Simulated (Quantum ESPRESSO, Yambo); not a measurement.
TlBr (Pm-3m), treated twice.

The structure is cubic, space group Pm-3m (No. 221). Conventional cell: a = 3.980 Å, b = 3.980 Å, c = 3.980 Å, α = 90.00°, β = 90.00°, γ = 90.00°. Nearest to Tl lie 8 Br at 3.45 Å. Nearest to Br lie 8 Tl at 3.45 Å. Farther neighbours and most contacts between anions are not listed.

```
Tl Br
1.0
     3.98000    0.00000    0.00000
     0.00000    3.98000    0.00000
     0.00000    0.00000    3.98000
Tl Br
1 1
Direct
  0.00000 0.00000 0.00000
  0.50000 0.50000 0.50000
```

The cell and positions come from the Crystallography Open Database and are kept as given unless a step says otherwise. Spin-orbit coupling is left out unless a run names it.

The first (Yambo, G0W0 on PBE, norm-conserving files, 4×4×4 mesh, 175 bands, screening to 142.9 eV, Godby-Needs plasmon pole) moved the gap on the mesh from 1.86 eV to 2.84 eV.

Q: What gap does the second give (Yambo, G0W0 on PBE, norm-conserving files, 4×4×4 mesh, 414 bands, screening to 217.7 eV, Godby-Needs plasmon pole)?

2.95 eV, that is +0.10 eV from the first. More bands and a higher cutoff deepen the correlation part, unequally for the two edges.

In the G0W0 run levels were corrected at 2 k points alone, so a gap called «on the mesh» is the least over those, and an edge elsewhere would be missed.

The 4×4×4 mesh is coarse for this cell, which bears on the long-range parts of exchange and screening.

Wall times in the study that this comes from, which may hold more runs than are used here (PBE, TlBr, 2 atoms, cutoff 54 Ry), all on 4 MPI ranks of Arm Neoverse N1, shared host:

| program | run | k-mesh | bands | wall time |
| --- | --- | --- | --- | --- |
| Quantum ESPRESSO's pw.x | SCF | 6×6×6 | – | 6.6 s |
| Quantum ESPRESSO's pw.x | states at fixed density | 4×4×4 | 414 | 94 s |

Each time is that of one step. Some steps read the files of earlier runs, which need not all be listed here.

[Paths, hosts, dates, memory and timing lines, banners, echoed tables and standing remarks are left out of the program output.]

[Logs are printed without paths, hosts, clocks, repeated set-up lines and the standing remarks that a program may print on its own settings, such as how far it seeks lower states.]

[Runs of the session that timed out or met a known fault of the program may be left out.]

[Hosts, paths, dates, database ids (printed as entryN), source tags and the programs' standing remarks are cut or masked in the printed files.]

[This study's Quantum ESPRESSO runs used version 7.5.]
